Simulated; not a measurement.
**Screening in B2O3 (P3_121)**

Aim: the electronic dielectric constant of B2O3 (P3_121) by perturbation theory, a sum over states and the RPA step of G0W0.

Calculated with an electronic-structure code; linear response on LDA, plane waves, PAW.

## (1) The starting structure

The structure is trigonal, space group P3_121 (No. 152). Conventional cell: a = 4.336 Å, b = 4.336 Å, c = 8.340 Å, α = 90.00°, β = 90.00°, γ = 120.00°. B has 3 O at 1.36 to 1.38 Å nearest. Nearest to O lie 2 B at 1.37 to 1.38 Å. Nearest to O lie 2 B at 1.36 Å. Farther neighbours and most contacts between anions are not listed.

The cell and positions come from the Crystallography Open Database and are kept as given unless a step says otherwise.

## (2) Response to a homogeneous field

ε∞ sets how strongly the crystal screens. Perturbation theory gives it with local fields and without a sum over empty bands.

This step: dielectric response by perturbation theory, LDA, plane waves, PAW; PAW set soft_1.

input.yaml

```yaml
crystal:
  lattice:
    - [4.3358, 0.0, 0.0]
    - [-2.1679, 3.7549129457, 0.0]
    - [0.0, 0.0, 8.3397]
  atoms:
    - { symbol: B, position: [0.3954, 0.2299, 0.2244] }
    - { symbol: B, position: [0.7701, 0.1655, 0.5577333333] }
    - { symbol: B, position: [0.8345, 0.6046, 0.8910666667] }
    - { symbol: B, position: [0.2299, 0.3954, 0.7756] }
    - { symbol: B, position: [0.1655, 0.7701, 0.4422666667] }
    - { symbol: B, position: [0.6046, 0.8345, 0.1089333333] }
    - { symbol: O, position: [0.6009, 0.1477, 0.1282] }
    - { symbol: O, position: [0.8523, 0.4532, 0.4615333333] }
    - { symbol: O, position: [0.5468, 0.3991, 0.7948666667] }
    - { symbol: O, position: [0.1477, 0.6009, 0.8718] }
    - { symbol: O, position: [0.4532, 0.8523, 0.5384666667] }
    - { symbol: O, position: [0.3991, 0.5468, 0.2051333333] }
    - { symbol: O, position: [0.1607, 0.0, 0.3333333333] }
    - { symbol: O, position: [0.0, 0.1607, 0.6666666667] }
    - { symbol: O, position: [0.8393, 0.8393, 0.0] }
kpoints:
  mp_grid: { grid: [6, 6, 4] }
hamiltonian:
  xc: lda
  pseudopotentials: { kind: paw, paw: { folder: soft_1 }, xc_functional: pbe }
scf:
  occupations: { method: fixed }
dielectric: {}
```

Launch:

```
$ dft run input.yaml --threads 3 --pin off --max-ram 92160MiB --backend cuda --events-out ev --progress --plain --runs-dir out --devices 1 --max-vram 13GiB
```

Numbers of over 12 decimals in the logs are rounded to 6 here.

Log:

```text
GPUs: using 1 of 1 available (devices: 1).
Engine: dft, x86_64-unknown-linux-gnu
Pseudopotentials: kind: paw
Pseudopotential: B, paw, valence charge 3, recommended cutoff 420 eV (normal), soft_1/B.paw
Pseudopotential: O, paw, valence charge 6, recommended cutoff 420 eV (normal), soft_1/O.paw
Functional definition: SPW92
  exchange = slater_x
  correlation = pw_c
device memory: the entry about to start is reckoned to put 2.9 GiB on a device that reports 54.2 GiB free (of which the cap on the GPU budget leaves the run 13.0 GiB)
GPU FFT provider: cuFFT
GPU libraries: cuBLAS 13.8.2, cuFFT 12.4.0, cuSOLVER 12.3.4
Crystal: 15 atoms, lattice volume = 135.775 Å³
Basis set: ecut = 420 eV, 2685 PW (Γ), exchange–correlation on 60×60×120 points (8 copies of the dense FFT grid, shifted against one another)
Bands: 51, of which v1, the nominal top of the filled ones, is band 36 counted from 1 (35 counted from 0)
Symmetry: 6 space group operations
k-points: 76 of 144 (irreducible under 1 space group operation, time reversal used)
Non-local potential: B, projectors of the file, l = 0: 2, l = 1: 2, l = 2: 1
Non-local potential: O, projectors of the file, l = 0: 2, l = 1: 2, l = 2: 1
PAW form: soft (Blöchl's): semilocal exchange-correlation on the pseudo side does not see the compensation charge
PAW frozen core: B, regenerated for the run's functional, and the local potential with it (the file was generated under x = pbe(κ = 0.804, μ = 0.219515), c = pbe(β = 0.066725))
PAW frozen core: O, regenerated for the run's functional, and the local potential with it (the file was generated under x = pbe(κ = 0.804, μ = 0.219515), c = pbe(β = 0.066725))
PAW one-centre angular grid: B, 110 points (default); XC on 64 Gauss nodes
PAW one-centre angular grid: O, 110 points (default); XC on 64 Gauss nodes
Initial density: superposition of atomic densities (chi_scale 0.1, normalization cell, long waves kept (reshape's long-wave potential 0.01 eV rms))
Initial wavefunctions: pseudopotential atomic-orbital guess
GPU buffer pool allocated for 54000 grid points (all kernels)
GPU transforms: local potential and band sums: pruned to the plane-wave sphere, on 30×30×60
Functional: x = slater, c = lda
SCF iter   1: F=—  HF=-5915.664837 eV  |F-HF|=—  |Δ(HF+E_count)|=         —  Δρ=1.29e-1  dr2=1.81e1  ethr=3.10e-3  ⟨swp⟩=5.0  Hψ=13533  notcnv=0  defer=981
preconditioner: auto → Resta (q_TF=auto, 2.455 Å⁻¹)  ε∞=3.1  [insulator: Δε(μ)=7.498 eV  Ē_g=18.846 eV  n_scr=36 (ndim 8)  ℏωp=27.0 eV  f_vac=0.000  ε∞_Penn≈3.1]
SCF iter   2: F=—  HF=-5910.566407 eV  |F-HF|=—  |Δ(HF+E_count)|=    5.10e0  Δρ=4.81e-2  dr2=1.80e0  ethr=3.10e-3  ⟨swp⟩=2.9  Hψ=7897  notcnv=0  defer=978
SCF iter   3: F=—  HF=-5910.032651 eV  |F-HF|=—  |Δ(HF+E_count)|=   5.34e-1  Δρ=2.03e-2  dr2=4.12e-1  ethr=2.49e-3  ⟨swp⟩=2.4  Hψ=3943  notcnv=0  defer=983
SCF iter   4: F=—  HF=-5909.899313 eV  |F-HF|=—  |Δ(HF+E_count)|=   1.33e-1  Δρ=2.79e-3  dr2=4.80e-3  ethr=5.73e-4  ⟨swp⟩=2.7  Hψ=7111  notcnv=0  defer=986
SCF iter   5: F=—  HF=-5909.900888 eV  |F-HF|=—  |Δ(HF+E_count)|=   1.58e-3  Δρ=7.81e-4  dr2=6.18e-4  ethr=6.67e-6  ⟨swp⟩=2.4  Hψ=5941  notcnv=0  defer=986
SCF iter   6: F=—  HF=-5909.900823 eV  |F-HF|=—  |Δ(HF+E_count)|=   6.53e-5  Δρ=2.85e-4  dr2=7.54e-5  ethr=8.58e-7  ⟨swp⟩=2.0  Hψ=5679  notcnv=0  defer=986
SCF iter   7: F=—  HF=-5909.900680 eV  |F-HF|=—  |Δ(HF+E_count)|=   1.42e-4  Δρ=5.40e-5  dr2=2.58e-6  ethr=1.05e-7  ⟨swp⟩=2.0  Hψ=5930  notcnv=0  defer=948
SCF iter   8: F=—  HF=-5909.900779 eV  |F-HF|=—  |Δ(HF+E_count)|=   9.87e-5  Δρ=1.07e-5  dr2=1.36e-7  ethr=3.58e-9  ⟨swp⟩=2.8  Hψ=6209  notcnv=0  defer=717
SCF iter   9: F=—  HF=-5909.900779 eV  |F-HF|=—  |Δ(HF+E_count)|=   4.09e-8  Δρ=1.22e-6  dr2=1.63e-9  ethr=1.88e-10  ⟨swp⟩=2.9  Hψ=6712  notcnv=0  defer=717
SCF iter  10: F=-5909.900779 eV  HF=-5909.900779 eV  |F-HF|=6.37e-12  |Δ(HF+E_count)|=  1.70e-10  Δρ=1.53e-7  dr2=2.53e-11  ethr=1.00e-12  ⟨swp⟩=15.6  Hψ=20920  notcnv=0
SCF 1 converged in 10 iterations: F = -5909.900779 eV  dr2 = 2.53e-11
  greatest PAW one-centre occupation: 0.857 electrons in one spin orbital (limit 2), on the O atom at site 14 (counted from 0), in its partial waves of l = 0
the response reads at least the filled bands of the reference SCF and the lowest empty band at each k-point, and that SCF's band table does not vouch for those bands. The notice of the band table in this run's record says why
device memory: the entry about to start is reckoned to put 0.1 GiB (of the 0.4 GiB reckoned in all, the device holds 0.3 GiB already) on a device that reports 54.6 GiB free (of which the cap on the GPU budget leaves the run 12.8 GiB)
device memory: the entry about to start is reckoned to put 2.6 GiB (of the 2.8 GiB reckoned in all, the device holds 0.3 GiB already) on a device that reports 54.3 GiB free (of which the cap on the GPU budget leaves the run 12.8 GiB)
DFPT response loops at Γ: preconditioner auto → Resta (q_TF=auto, 2.455 Å⁻¹)  ε∞=3.1 (no band partly filled); β = 1.00, the filter's whole step (`scf.mixing.beta` (0.50) is not read by the response loops at its default; to damp them type it under 1.00, their step now; it binds the ground state too); Broyden in place of MSR1
SCF converged after 10 iterations
Free energy (F): -5909.900779 eV
Harris-Foulkes:  -5909.900779 eV  (|F-HF|=6.37e-12)
Internal energy: -5909.900779 eV  (E = F + TS)
E sigma→0 (E₀):  -5909.900779 eV
Fermi energy:    2.345223 eV
--- Per-component energies (eV) ---
  E_band       = -335.453192
  E_kinetic    = 1818.283282
  E_local      = -4042.357987  (includes V_loc(G=0)·N_el)
  E_nonlocal   = 548.764577
  E_hartree    = 1402.795991
  E_xc         = -819.795744
  E_vxc        = -1033.232998  (∫ρ·V_xc dr)
  E_paw        = -1810.375460  (= ΣΔE_a)
  E_vpaw       = -432.509356  (= ΣTr[D̂ρ^β])
  E_aug_tail   = 0.007437  (compensation charges beyond the density's cutoff)
  E_ewald      = -3008.370174
  E_core_change = 1.147299  (= ΣΔE_core)
  E_smearing   = -0.000000  (= −TS)
  E_closure    = 0.000000  (closes the sum)
  Σ components = -5909.900779   (vs F -5909.900779, Δ=0.00e0)
--- Band table (eV; the first three rows and the last of 76) ---
  k-point 0: bands = [... 32 lower, 1.9017, 1.9017, 1.9920, 2.0630, 8.7965, 9.0088, 9.0088, 9.6839, ... 11 higher]
  k-point 1: bands = [... 32 lower, 1.7826, 1.9550, 2.0590, 2.0631, 8.7441, 8.7478, 9.3241, 9.9460, ... 11 higher]
  k-point 2: bands = [... 32 lower, 1.8038, 1.8038, 2.1177, 2.1177, 8.6749, 8.6749, 9.4694, 10.6360, ... 11 higher]
  k-point 75: bands = [... 32 lower, 2.1386, 2.2217, 2.2758, 2.2913, 9.0430, 10.1898, 10.8166, 10.9052, ... 11 higher]
--- Dielectric response (ions clamped): 2 representative field directions + reference, on 76 of 144 k-points (Σ response iterations 18) ---
  k mesh reduced under 1 symmetry operation, with k and −k counted as one. Each operation leaves every solved perturbation unchanged. A smaller set is not considered because the run solves the response to a homogeneous field
  ε∞ (high-frequency dielectric tensor):
        2.916070     0.000000    -0.000000
        0.000000     2.916070    -0.000000
        0.000000    -0.000000     2.849219
  Born effective charges Z* (e; rows j = field, columns β = displacement):
    site 0:
         2.23094   -0.39409   -0.40646
        -0.66942    2.92407   -0.13670
        -0.56287   -0.72341    2.30535
    site 1:
         2.29027    0.70367    0.32162
         0.42835    2.86473   -0.28365
         0.90793   -0.12575    2.30535
    site 2:
         3.21130    0.10341    0.08484
        -0.17192    1.94371    0.42035
        -0.34506    0.84916    2.30535
    site 3:
         3.21130   -0.10341   -0.08484
         0.17192    1.94371    0.42035
         0.34506    0.84916    2.30535
    site 4:
         2.23094    0.39409    0.40646
         0.66942    2.92407   -0.13670
         0.56287   -0.72341    2.30535
    site 5:
         2.29027   -0.70367   -0.32162
        -0.42835    2.86473   -0.28365
        -0.90793   -0.12575    2.30535
    site 6:
        -1.75268    0.83016    0.48726
         0.91914   -1.88679   -0.25117
         0.70101   -0.23304   -1.33997
    site 7:
        -1.09579   -0.53989   -0.02611
        -0.45091   -2.54368    0.54757
        -0.14868    0.72361   -1.33997
    site 8:
        -2.61073   -0.42374   -0.46115
        -0.33476   -1.02873   -0.29640
        -0.55233   -0.49057   -1.33997
    site 9:
        -2.61073    0.42374    0.46115
         0.33476   -1.02873   -0.29640
         0.55233   -0.49057   -1.33997
    site 10:
        -1.75268   -0.83016   -0.48726
        -0.91914   -1.88679   -0.25117
        -0.70101   -0.23304   -1.33997
    site 11:
        -1.09579    0.53989    0.02611
         0.45091   -2.54368    0.54757
         0.14868    0.72361   -1.33997
    site 12:
        -1.19723    0.00000    0.00000
        -0.00000   -1.83385    0.70107
         0.00000    1.11382   -1.93077
    site 13:
        -1.67469   -0.27566   -0.60714
        -0.27566   -1.35638   -0.35053
        -0.96460   -0.55691   -1.93077
    site 14:
        -1.67469    0.27566    0.60714
         0.27566   -1.35638   -0.35053
         0.96460   -0.55691   -1.93077
  Z* charge neutrality: 4.734e-6 e pre-enforcement
  k-mesh period / interband length: 26.0 Å / 0.95 Å = 27.34 at k = (0.0000, 0.0000, 0.0000), direct gap 6.734 eV — 14 or more, which is no proof of convergence
```

It took 36 s on 1 × NVIDIA H100 80GB HBM3 (shared by 6 runs) with 3 threads of AMD EPYC 7R13 (Zen 3), shared host; peak memory 2.3 GiB.

One over ε∞ averages 0.35, above the quarter of exact exchange in PBE0, which should therefore fall short.

High-frequency dielectric tensor:

```
2.92 0.00 0.00
0.00 2.92 0.00
0.00 0.00 2.85
```

Born effective charge (e), principal values of the symmetric part by kind of site:

| atom | atoms with these values | low | middle | high | mean |
| --- | --- | --- | --- | --- | --- |
| B1 | 6 | 1.46 | 2.75 | 3.25 | 2.49 |
| O7 | 6 | -2.92 | -1.30 | -0.76 | -1.66 |
| O13 | 3 | -2.79 | -1.20 | -0.97 | -1.65 |

In full for O7:

```
-1.75  0.83  0.49
 0.92 -1.89 -0.25
 0.70 -0.23 -1.34
```

## (3) Independent-particle spectrum

The independent-particle spectrum shows where the oscillator strength lies, before excitons and local fields.

This step: independent-particle optics on LDA, plane waves, PAW; PAW set soft_1.

input.yaml, as its differences from that of step 2:

```diff
@@ -28,2 +28,4 @@
   occupations: { method: fixed }
-dielectric: {}
+  n_extra_bands: 93
+output:
+  optics: { e_range: [0, 25], de: 0.1, sigma: 0.2 }
```

Log:

```text
[...]
GPUs: using 1 of 1 available (devices: 1).
[...]
GPU FFT provider: cuFFT
GPU libraries: cuBLAS 13.8.2, cuFFT 12.4.0, cuSOLVER 12.3.4
Crystal: 15 atoms, lattice volume = 135.775 Å³
Basis set: ecut = 420 eV, 2685 PW (Γ)
Bands: 129, of which v1, the nominal top of the filled ones, is band 36 counted from 1 (35 counted from 0)
Symmetry: 6 space group operations
[...]
k-points: 24 of 144 (time reversal used)
[...]
GPU buffer pool allocated for 54000 grid points (all kernels)
[...]
SCF iter   1: F=—  HF=-5915.667778 eV  |F-HF|=—  |Δ(HF+E_count)|=         —  Δρ=1.29e-1  dr2=1.81e1  ethr=3.10e-3  ⟨swp⟩=4.3  Hψ=10849  notcnv=0  defer=2109
[...]
SCF iter  11: F=-5909.900772 eV  HF=-5909.900772 eV  |F-HF|=9.09e-13  |Δ(HF+E_count)|=  3.64e-12  Δρ=1.75e-8  dr2=2.41e-13  ethr=1.00e-12  ⟨swp⟩=10.9  Hψ=20905  notcnv=0
SCF 1 converged in 11 iterations: F = -5909.900772 eV  dr2 = 2.41e-13
[...]
Optics k sum: 0 of 24 k-points
Optics k sum: 2 of 24 k-points
[...]
Optics k sum: 24 of 24 k-points
[...]
SCF converged after 11 iterations
Free energy (F): -5909.900772 eV
[...]
Internal energy: -5909.900772 eV  (E = F + TS)
E sigma→0 (E₀):  -5909.900772 eV
Fermi energy:    2.345224 eV
[...]
--- Band table (eV; the first three rows and the last of 24) ---
  k-point 0: bands = [... 32 lower, 1.9017, 1.9017, 1.9920, 2.0630, 8.7965, 9.0088, 9.0088, 9.6839, ... 89 higher]
  k-point 1: bands = [... 32 lower, 1.7826, 1.9550, 2.0591, 2.0631, 8.7441, 8.7478, 9.3241, 9.9460, ... 89 higher]
  k-point 2: bands = [... 32 lower, 1.8038, 1.8038, 2.1177, 2.1177, 8.6749, 8.6749, 9.4694, 10.6360, ... 89 higher]
  k-point 23: bands = [... 32 lower, 1.9578, 1.9870, 2.2742, 2.2742, 9.3718, 10.3267, 10.3267, 11.4324, ... 89 higher]
```

It took 45 s on 1 × NVIDIA H100 80GB HBM3 (shared by 6 runs) with 3 threads; peak memory 2 GiB.

This step gave:

```yaml
eps_infinity_without_local_fields_xx_yy_zz: 3.109, 3.109, 2.992
electrons_in_the_f_sum_xx_yy_zz: 51.07, 51.07, 50.24
bands_in_the_explicit_sum_the_static_value_is_completed_to_all_bands: 129
```

The sum gives ε∞ = 3.11 and 2.99 without local fields.

The ε₂ has structure finer than the step of the table below, so its rows give means over 1 eV, whole bins alone (the curve runs from 0 to 25 eV). Peaks (eV: height): xx=yy 7.0: 4.21, 16.3: 3.37; zz 6.8: 3.27, 10.4: 2.99, 16.4: 3.29.

Independent particles, no local fields, Gaussian width 0.2 eV. The ε₂ by photon energy; means over each step:

| photon energy (eV) | xx=yy | zz |
| --- | --- | --- |
| 5 | 0 | 0 |
| 6 | 0.0538 | 0.141 |
| 7 | 3.31 | 2.57 |
| 8 | 2.90 | 2.33 |
| 9 | 2.26 | 2.21 |
| 10 | 2.40 | 2.79 |
| 11 | 2.01 | 2.01 |
| 12 | 1.61 | 1.92 |
| 13 | 1.85 | 1.63 |
| 14 | 1.99 | 1.70 |
| 15 | 2.09 | 2.48 |
| 16 | 2.99 | 3.07 |
| 17 | 3.05 | 2.54 |
| 18 | 2.29 | 2.15 |
| 19 | 1.88 | 1.74 |
| 20 | 1.79 | 1.65 |
| 21 | 1.77 | 1.18 |
| 22 | 1.41 | 1.01 |
| 23 | 1.08 | 0.858 |
| 24 | 1.00 | 1.01 |

The loss function has structure finer than the step of the table below, so its rows give means over 1 eV, whole bins alone (the curve runs from 0 to 25 eV). Peaks (eV: height): zz 10.8: 0.345, 22.2: 1.09.

Independent particles, no local fields, Gaussian width 0.2 eV. Table of loss function by photon energy; means over each step:

| photon energy (eV) | xx=yy | zz |
| --- | --- | --- |
| 5 | 0 | 0 |
| 6 | 0.00134 | 0.00380 |
| 7 | 0.0966 | 0.109 |
| 8 | 0.197 | 0.151 |
| 9 | 0.196 | 0.173 |
| 10 | 0.236 | 0.201 |
| 11 | 0.274 | 0.299 |
| 12 | 0.260 | 0.274 |
| 13 | 0.237 | 0.283 |
| 14 | 0.238 | 0.230 |
| 15 | 0.239 | 0.203 |
| 16 | 0.225 | 0.266 |
| 17 | 0.314 | 0.384 |
| 18 | 0.438 | 0.458 |
| 19 | 0.518 | 0.564 |
| 20 | 0.541 | 0.599 |
| 21 | 0.556 | 0.844 |
| 22 | 0.709 | 0.959 |
| 23 | 0.926 | 0.966 |
| 24 | 1.000 | 0.830 |

Independent particles, no local fields, Gaussian width 0.2 eV. The ε₁ by photon energy:

| photon energy (eV) | xx=yy | zz |
| --- | --- | --- |
| 0.0 | 3.07 | 2.95 |
| 0.5 | 3.07 | 2.95 |
| 1.0 | 3.09 | 2.97 |
| 1.5 | 3.11 | 2.99 |
| 2.0 | 3.15 | 3.02 |
| 2.5 | 3.19 | 3.06 |
| 3.0 | 3.26 | 3.12 |
| 3.5 | 3.34 | 3.19 |
| 4.0 | 3.45 | 3.29 |
| 4.5 | 3.60 | 3.43 |
| 5.0 | 3.81 | 3.61 |
| 5.5 | 4.12 | 3.90 |
| 6.0 | 4.71 | 4.47 |
| 6.5 | 6.67 | 6.32 |
| 7.0 | 4.68 | 3.61 |
| 7.5 | 3.37 | 3.51 |
| 8.0 | 2.15 | 3.05 |
| 8.5 | 2.52 | 3.01 |
| 9.0 | 2.54 | 2.83 |
| 9.5 | 2.52 | 2.94 |
| 10.0 | 2.05 | 2.38 |
| 10.5 | 1.77 | 1.51 |
| 11.0 | 1.92 | 1.67 |
| 11.5 | 1.65 | 1.92 |
| 12.0 | 1.94 | 1.85 |
| 12.5 | 2.20 | 1.63 |
| 13.0 | 2.09 | 1.72 |
| 13.5 | 2.03 | 1.93 |
| 14.0 | 2.11 | 2.20 |
| 14.5 | 1.97 | 2.26 |
| 15.0 | 2.14 | 2.72 |
| 15.5 | 2.29 | 1.76 |
| 16.0 | 2.12 | 1.46 |
| 16.5 | 1.31 | 0.675 |
| 17.0 | 0.525 | 0.459 |
| 17.5 | 0.390 | 0.525 |
| 18.0 | 0.111 | 0.213 |
| 18.5 | 0.292 | 0.179 |
| 19.0 | 0.364 | 0.336 |
| 19.5 | 0.386 | 0.344 |
| 20.0 | 0.301 | 0.0688 |
| 20.5 | 0.264 | -0.0307 |
| 21.0 | 0.292 | 0.0717 |
| 21.5 | -0.0882 | 0.241 |
| 22.0 | -0.179 | 0.0746 |
| 22.5 | -0.108 | 0.297 |
| 23.0 | 0.0162 | 0.355 |
| 23.5 | 0.0853 | 0.526 |
| 24.0 | 0.00529 | 0.432 |
| 24.5 | 0.0144 | 0.307 |
| 25.0 | 0.0441 | 0.324 |

(Continued in part 2 of 2.)

[Paths, hosts, dates, memory and timing lines, banners, echoed tables and standing remarks are left out of the program output.]

[Logs are printed without paths, hosts, clocks, repeated set-up lines and the standing remarks that a program may print on its own settings, such as how far it seeks lower states.]

[Runs of the session that timed out or met a known fault of the program may be left out.]

[Cells called generated may have been cut or substituted from an entry of the Crystallography Open Database or the Materials Project.]

[Hosts, paths, dates, database ids (printed as entryN), source tags and the programs' standing remarks are cut or masked in the printed files.]
